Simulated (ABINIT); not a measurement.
# Calcium (Fm-3m): phonons and their coupling to the electrons, part 4 of 5

Wanted: the coupling constant λ of Calcium (Fm-3m) at ambient pressure.

ABINIT 10.8.3; DFT PBEsol, scalar-relativistic, plane waves, PseudoDojo norm-conserving pseudopotentials.

So far. Step 7 (Interpolated phonon bands): All branches are real along the path. Step 8 (Density of states): At 300 K the heat capacity has reached 97 % of the Dulong-Petit value. The relaxed cell has a = 5.457 Å (conventional setting).

### Step 10. Electron-phonon sums

The double-delta sum over the Fermi surface is done by tetrahedra, which need no width.

Input file eph.abi:

```
# electron-phonon driver
optdriver 7
eph_task 1
getwfk_filepath "nscfo_WFK"
getddb_filepath "all_DDB"
getdvdb_filepath "all_DVDB"
ddb_ngqpt 4 4 4
eph_intmeth 2
eph_fsewin 0.15
symdynmat 0
dipdip 0
dipquad 0
quadquad 0
ph_ngqpt 12 12 12
ph_nqshift 1
ph_qshift 0.0 0.0 0.0
ph_intmeth 1
ph_smear 3.0 meV
ph_ndivsm 8
ph_nqpath 3
ph_qpath 
    0.0 0.0 0.0
    0.5 0.0 0.5
    0.625 0.25 0.625
prtphdos 0

# basis, mesh and filling
ecut 28.0
ngkpt 16 16 16
nshiftk 1
shiftk 0.0 0.0 0.0
istwfk *1
occopt 7
tsmear 0.01
nband 11
nstep 100
diemac 1000000.0
prtebands 0
prtgsr 0

# cell and atoms
acell 3*1.0 Angstrom
rprim 
    0.0 2.728404434 2.728404434
    2.728404434 0.0 2.728404434
    2.728404434 2.728404434 0.0
ntypat 1
znucl 20
natom 1
typat 1
xred 
    0.0 0.0 0.0
pp_dirpath "./pseudo"
pseudos "Ca.upf"
```

Run with:

```
mrgdv merge all_DVDB dfpt_gammao_POT1 dfpt_qo_DS1_POT1 dfpt_qo_DS1_POT2 dfpt_qo_DS2_POT1 dfpt_qo_DS2_POT2 dfpt_qo_DS3_POT1 dfpt_qo_DS4_POT1 dfpt_qo_DS4_POT2 dfpt_qo_DS4_POT3 dfpt_qo_DS5_POT1 dfpt_qo_DS5_POT3 dfpt_qo_DS6_POT1 dfpt_qo_DS7_POT1 dfpt_qo_DS7_POT2
OMP_NUM_THREADS=1 mpirun -n 4 abinit eph.abi > eph.log
```

eph.abo, the main output file:

```text
[banners, grids, parts of the stress and lines that vanish by symmetry left out]
- input  file    -> eph.abi
- output file    -> eph.abo
- root for input  files -> ephi
- root for output files -> epho

 Symmetries : space group Fm -3 m (#225); Bravais cF (face-center cubic)
================================================================================
 Values of the parameters that define the memory need of the present run
     intxc =       0    ionmov =       0      iscf =       7    lmnmax =       6
     lnmax =       6     mgfft =      36  mpssoang =       3    mqgrid =    3001
     natom =       1  nloc_mem =       1    nspden =       1   nspinor =       1
    nsppol =       1      nsym =      48    n1xccc =    2501    ntypat =       1
    occopt =       7   xclevel =       2
-    mband =          11        mffmem =           1         mkmem =          37
       mpw =        1964          nfft =       46656          nkpt =         145
================================================================================
================================================================================

--------------------------------------------------------------------------------
------------- Echo of variables that govern the present computation ------------
--------------------------------------------------------------------------------
-
- outvars: echo of selected default values
-   iomode0 =  0 , fftalg0 =312 , wfoptalg0 =  0
-
- outvars: echo of global parameters not present in the input file
-  max_nthreads =    1
-
 -outvars: echo values of preprocessed input variables --------
            acell      1.8897261259E+00  1.8897261259E+00  1.8897261259E+00 Bohr
              amu      4.00780000E+01
        ddb_ngqpt        4    4    4
           dipdip           0
          dipquad           0
             ecut      2.80000000E+01 Hartree
       eph_fsewin      1.50000000E-01 Hartree
-          fftalg         312
           istwfk        1    0    0    0    0    0    0    0    1    0
                         0    0    0    0    0    0    0    0    0    0
                         0    0    0    0    0    0    0    0    0    0
                         0    0    0    0    0    0    0    0    0    0
                         0    0    0    0    0    0    0    0    0    0
                       outvar_i_n : Printing only first  50 k-points.
              ixc     -116133
              kpt      0.00000000E+00  0.00000000E+00  0.00000000E+00
                       6.25000000E-02  0.00000000E+00  0.00000000E+00
                       1.25000000E-01  0.00000000E+00  0.00000000E+00
                       1.87500000E-01  0.00000000E+00  0.00000000E+00
                       [...]
                       outvar_i_n : Printing only first  50 k-points.
         kptrlatt       16    0    0      0   16    0      0    0   16
          kptrlen      1.16665540E+02
P           mkmem          37
            natom           1
            nband          11
            ngfft          36      36      36
             nkpt         145
            nstep         100
             nsym          48
           ntypat           1
              occ      2.000000  2.000000  2.000000  2.000000  2.000000  0.000000
                       0.000000  0.000000  0.000000  0.000000  0.000000
                       2.000000  2.000000  2.000000  2.000000  2.000000  0.000000
                       0.000000  0.000000  0.000000  0.000000  0.000000
                       [...]
                       prtocc : prtvol=0, do not print more k-points.
           occopt           7
        optdriver           7
       ph_intmeth        1
        ph_ndivsm           8
         ph_ngqpt       12   12   12
        ph_nqpath           3
         ph_smear      1.10247967E-04 Hartree
        prtebands           0
           prtgsr           0
         prtphdos           0
         quadquad           0
            rprim      0.0000000000E+00  2.7284044340E+00  2.7284044340E+00
                       2.7284044340E+00  0.0000000000E+00  2.7284044340E+00
                       2.7284044340E+00  2.7284044340E+00  0.0000000000E+00
          spgroup         225
        symdynmat        0
           symrel      1  0  0   0  1  0   0  0  1      -1  0  0   0 -1  0   0  0 -1
                       0 -1  1   0 -1  0   1 -1  0       0  1 -1   0  1  0  -1  1  0
                      -1  0  0  -1  0  1  -1  1  0       1  0  0   1  0 -1   1 -1  0
                       0  1 -1   1  0 -1   0  0 -1       0 -1  1  -1  0  1   0  0  1
                       [...]
            typat      1
              wtk        0.00024    0.00195    0.00195    0.00195    0.00195    0.00195
                         0.00195    0.00195    0.00098    0.00146    0.00586    0.00586
                         0.00586    0.00586    0.00586    0.00586    0.00586    0.00586
                         0.00586    0.00586    0.00586    0.00586    0.00586    0.00293
                       [...]
                       outvars : Printing only first  50 k-points.
            znucl       20.00000

================================================================================

 chkinp: Checking input parameters for consistency.

================================================================================
== DATASET  1 ==================================================================
-   mpi_nproc: 4, omp_nthreads: 1 (-1 if OMP is not activated)

--- !DatasetInfo
iteration_state: {dtset: 1, }
dimensions: {natom: 1, nkpt: 145, mband: 11, nsppol: 1, nspinor: 1, nspden: 1, mpw: 1964, }
cutoff_energies: {ecut:  28.0, pawecutdg:  -1.0, }
electrons: {nelect:   1.00000000E+01, charge:   0.00000000E+00, occopt:   7.00000000E+00, tsmear:   1.00000000E-02, }
meta: {optdriver: 7, eph_task: 1, }
...

 mkfilename: getwfk from: nscfo_WFK

 mkfilename: getddb from: all_DDB

 mkfilename: getdvdb from: all_DVDB

- Reading GS states from WFK file: nscfo_WFK
- Reading DDB from file: all_DDB
- Reading DVDB from file: all_DVDB

  ==== Info on the Cryst% object ====
 Real(R)+Recip(G) space primitive vectors, cartesian coordinates (Bohr,Bohr^-1):
 R(1)=  0.0000000  5.1559371  5.1559371  G(1)= -0.0969756  0.0969756  0.0969756
 R(2)=  5.1559371  0.0000000  5.1559371  G(2)=  0.0969756 -0.0969756  0.0969756
 R(3)=  5.1559371  5.1559371  0.0000000  G(3)=  0.0969756  0.0969756 -0.0969756
 Unit cell volume ucvol=  2.7412765E+02 bohr^3
 Angles (23,13,12)=  6.00000000E+01  6.00000000E+01  6.00000000E+01 degrees
 Time-reversal symmetry is present
 Reduced atomic positions [iatom, xred, symbol]:
    1)    0.0000000  0.0000000  0.0000000  Ca

 DDB file with 8 blocks has been read.
- Cannot find dielectric tensor and Born effective charges in DDB file: all_DDB
 Values initialized with zeros.
- Cannot find quadrupole tensor in DDB file: all_DDB
 Values initialized with zeros.
       Homogeneous q point set in the B.Z.
 Grid q points  :       64
  1)   0.00000000E+00  0.00000000E+00  0.00000000E+00
  2)   2.50000000E-01  0.00000000E+00  0.00000000E+00
  3)   5.00000000E-01  0.00000000E+00  0.00000000E+00
  4)  -2.50000000E-01  0.00000000E+00  0.00000000E+00
  5)   0.00000000E+00  2.50000000E-01  0.00000000E+00
  6)   2.50000000E-01  2.50000000E-01  0.00000000E+00
  7)   5.00000000E-01  2.50000000E-01  0.00000000E+00
  8)  -2.50000000E-01  2.50000000E-01  0.00000000E+00
  9)   0.00000000E+00  5.00000000E-01  0.00000000E+00
 10)   2.50000000E-01  5.00000000E-01  0.00000000E+00
 11)   5.00000000E-01  5.00000000E-01  0.00000000E+00
 12)  -2.50000000E-01  5.00000000E-01  0.00000000E+00
 13)   0.00000000E+00 -2.50000000E-01  0.00000000E+00
 14)   2.50000000E-01 -2.50000000E-01  0.00000000E+00
[...]
58)   2.50000000E-01  5.00000000E-01 -2.50000000E-01
 59)   5.00000000E-01  5.00000000E-01 -2.50000000E-01
 60)  -2.50000000E-01  5.00000000E-01 -2.50000000E-01
 61)   0.00000000E+00 -2.50000000E-01 -2.50000000E-01
 62)   2.50000000E-01 -2.50000000E-01 -2.50000000E-01
 63)   5.00000000E-01 -2.50000000E-01 -2.50000000E-01
 64)  -2.50000000E-01 -2.50000000E-01 -2.50000000E-01

 The interatomic forces have been obtained

--- Pseudopotential description ------------------------------------------------
- pspini: atom type   1  psp file is ./pseudo/Ca.upf

   1.24610100E+02                                ecore*ucvol(ha*bohr**3)
--------------------------------------------------------------------------------

 Linear tetrahedron method.
 Mesh step:  10.0 (meV) with npts: 5692
 From emin: -41.6 to emax:  15.3 (eV)
 Number of k-points in the IBZ: 145
 Fermi level:   3.97478187E+00 (eV)
 Total electron DOS at Fermi level in states/eV:   1.28401394E+00
 Total number of electrons at eF:   10.0

- Writing electron DOS to file: epho_EDOS

 ==== Fermi surface info ====
 FS integration done with tetrahedron method
 Total number of k-points in the full mesh: 4096
 For spin: 1
    Number of BZ k-points close to the Fermi surface: 4096 [100.0 %]
    Maximum number of bands crossing the Fermi level: 6
    min band: 5
    Max band: 10

 q-point =    0.000000E+00    0.000000E+00    0.000000E+00
 Mode number    Frequency (Ha)  Linewidth (Ha)  Lambda(q,n)
    1        0.000000E+00    0.000000E+00    0.000000E+00
    2        0.000000E+00    0.000000E+00    0.000000E+00
    3        0.000000E+00    0.000000E+00    0.000000E+00

 q-point =    2.500000E-01    0.000000E+00    0.000000E+00
 Mode number    Frequency (Ha)  Linewidth (Ha)  Lambda(q,n)
    1        2.446675E-04    6.134031E-08    9.335190E-03
    2        2.446675E-04    6.134376E-08    9.335714E-03
    3        5.354736E-04    3.236497E-06    1.028321E-01

 q-point =    5.000000E-01    0.000000E+00    0.000000E+00
 Mode number    Frequency (Ha)  Linewidth (Ha)  Lambda(q,n)
    1        3.539463E-04    1.179494E-07    8.577305E-03
    2        3.539463E-04    1.179534E-07    8.577592E-03
    3        7.158922E-04    4.876709E-06    8.668846E-02

 q-point =    2.500000E-01    2.500000E-01    0.000000E+00
 Mode number    Frequency (Ha)  Linewidth (Ha)  Lambda(q,n)
    1        4.184210E-04    2.779487E-07    1.446330E-02
    2        4.184210E-04    2.779487E-07    1.446330E-02
    3        5.142070E-04    9.323196E-06    3.212318E-01

 q-point =    5.000000E-01    2.500000E-01    0.000000E+00
 Mode number    Frequency (Ha)  Linewidth (Ha)  Lambda(q,n)
    1        4.878800E-04    5.087859E-07    1.947326E-02
    2        5.417090E-04    4.298178E-07    1.334388E-02
[...]
q-point =   -2.500000E-01    2.500000E-01    0.000000E+00
 Mode number    Frequency (Ha)  Linewidth (Ha)  Lambda(q,n)
[...]
3        6.338229E-04    1.300565E-05    2.949347E-01

 q-point =    5.000000E-01    5.000000E-01    0.000000E+00
 Mode number    Frequency (Ha)  Linewidth (Ha)  Lambda(q,n)
    1        5.954213E-04    2.995493E-07    7.697494E-03
    2        5.954213E-04    2.995493E-07    7.697495E-03
    3        7.763846E-04    3.872745E-06    5.853219E-02

 q-point =   -2.500000E-01    5.000000E-01    2.500000E-01
 Mode number    Frequency (Ha)  Linewidth (Ha)  Lambda(q,n)
    1        5.026035E-04    2.661916E-06    9.600044E-02
    2        6.915598E-04    5.832130E-07    1.110957E-02
    3        6.915598E-04    5.832343E-07    1.110998E-02

 lambda=   0.1919

== END DATASET(S) ==============================================================
================================================================================

 -outvars: echo values of variables after computation
            acell      1.8897261259E+00  1.8897261259E+00  1.8897261259E+00 Bohr
           etotal      0.0000000000E+00
            fcart      0.0000000000E+00  0.0000000000E+00  0.0000000000E+00
           strten      0.0000000000E+00  0.0000000000E+00  0.0000000000E+00
================================================================================
```

Elapsed: 43 s, on 4 MPI ranks of Arm Neoverse V1, shared host; 2.9 min of CPU time.

Numbers from this step:

| Quantity | Value |
| --- | --- |
| electron-phonon coupling constant | 0.1919 |
| density of states at the Fermi level | 1.284 states/eV/cell |
| logarithmic mean frequency weighted by the coupling | 174 K |

Couplings of single modes at the solved wavevectors; frequencies and widths converted from Hartree. Mode couplings:

| q (fractions) | mode | frequency (cm⁻¹) | lambda | linewidth (GHz) |
| --- | --- | --- | --- | --- |
| 0.25 0 0 | 1 | 53.7 | 0.0093 | 0.4 |
| 0.25 0 0 | 2 | 53.7 | 0.0093 | 0.4 |
| 0.25 0 0 | 3 | 117.5 | 0.1028 | 21.3 |
| 0.5 0 0 | 1 | 77.7 | 0.0086 | 0.78 |
| 0.5 0 0 | 2 | 77.7 | 0.0086 | 0.78 |
| 0.5 0 0 | 3 | 157.1 | 0.0867 | 32.09 |
| 0.25 0.25 0 | 1 | 91.8 | 0.0145 | 1.83 |
| 0.25 0.25 0 | 2 | 91.8 | 0.0145 | 1.83 |
| 0.25 0.25 0 | 3 | 112.9 | 0.3212 | 61.34 |
| 0.5 0.25 0 | 1 | 107.1 | 0.0195 | 3.35 |
| 0.5 0.25 0 | 2 | 118.9 | 0.0133 | 2.83 |
| 0.5 0.25 0 | 3 | 156.3 | 0.083 | 30.39 |
| -0.25 0.25 0 | 1 | 75.1 | 0.1261 | 10.67 |
| -0.25 0.25 0 | 2 | 125 | 0.0025 | 0.58 |
| -0.25 0.25 0 | 3 | 139.1 | 0.2949 | 85.57 |
| 0.5 0.5 0 | 1 | 130.7 | 0.0077 | 1.97 |
| 0.5 0.5 0 | 2 | 130.7 | 0.0077 | 1.97 |
| 0.5 0.5 0 | 3 | 170.4 | 0.0585 | 25.48 |
| -0.25 0.5 0.25 | 1 | 110.3 | 0.096 | 17.51 |
| -0.25 0.5 0.25 | 2 | 151.8 | 0.0111 | 3.84 |
| -0.25 0.5 0.25 | 3 | 151.8 | 0.0111 | 3.84 |

ω_log is not in the output file: it is worked out here from the mode couplings with the weights of the stars. The run also writes an interpolated α²F; it is smeared by 3 meV, which distorts soft spectra, and is not used here.

λ sums to 0.19 on the q mesh, where the acoustic modes at Γ count as zero; the strongest single coupling, 0.32, is that of mode 3 at q = (0.25 0.25 0) (the Gaussian sums give totals of 0.12 and 0.11), a spike that the Gaussian sums don't show.

[end of part 4 of 5]

[Host names and launcher messages were left out of these logs when they were recorded.]

[Logs are printed without paths, hosts, clocks, repeated set-up lines and the standing remarks that a program may print on its own settings, such as how far it seeks lower states.]

[Hosts, paths, dates, database ids (printed as entryN), source tags and the programs' standing remarks are cut or masked in the printed files.]
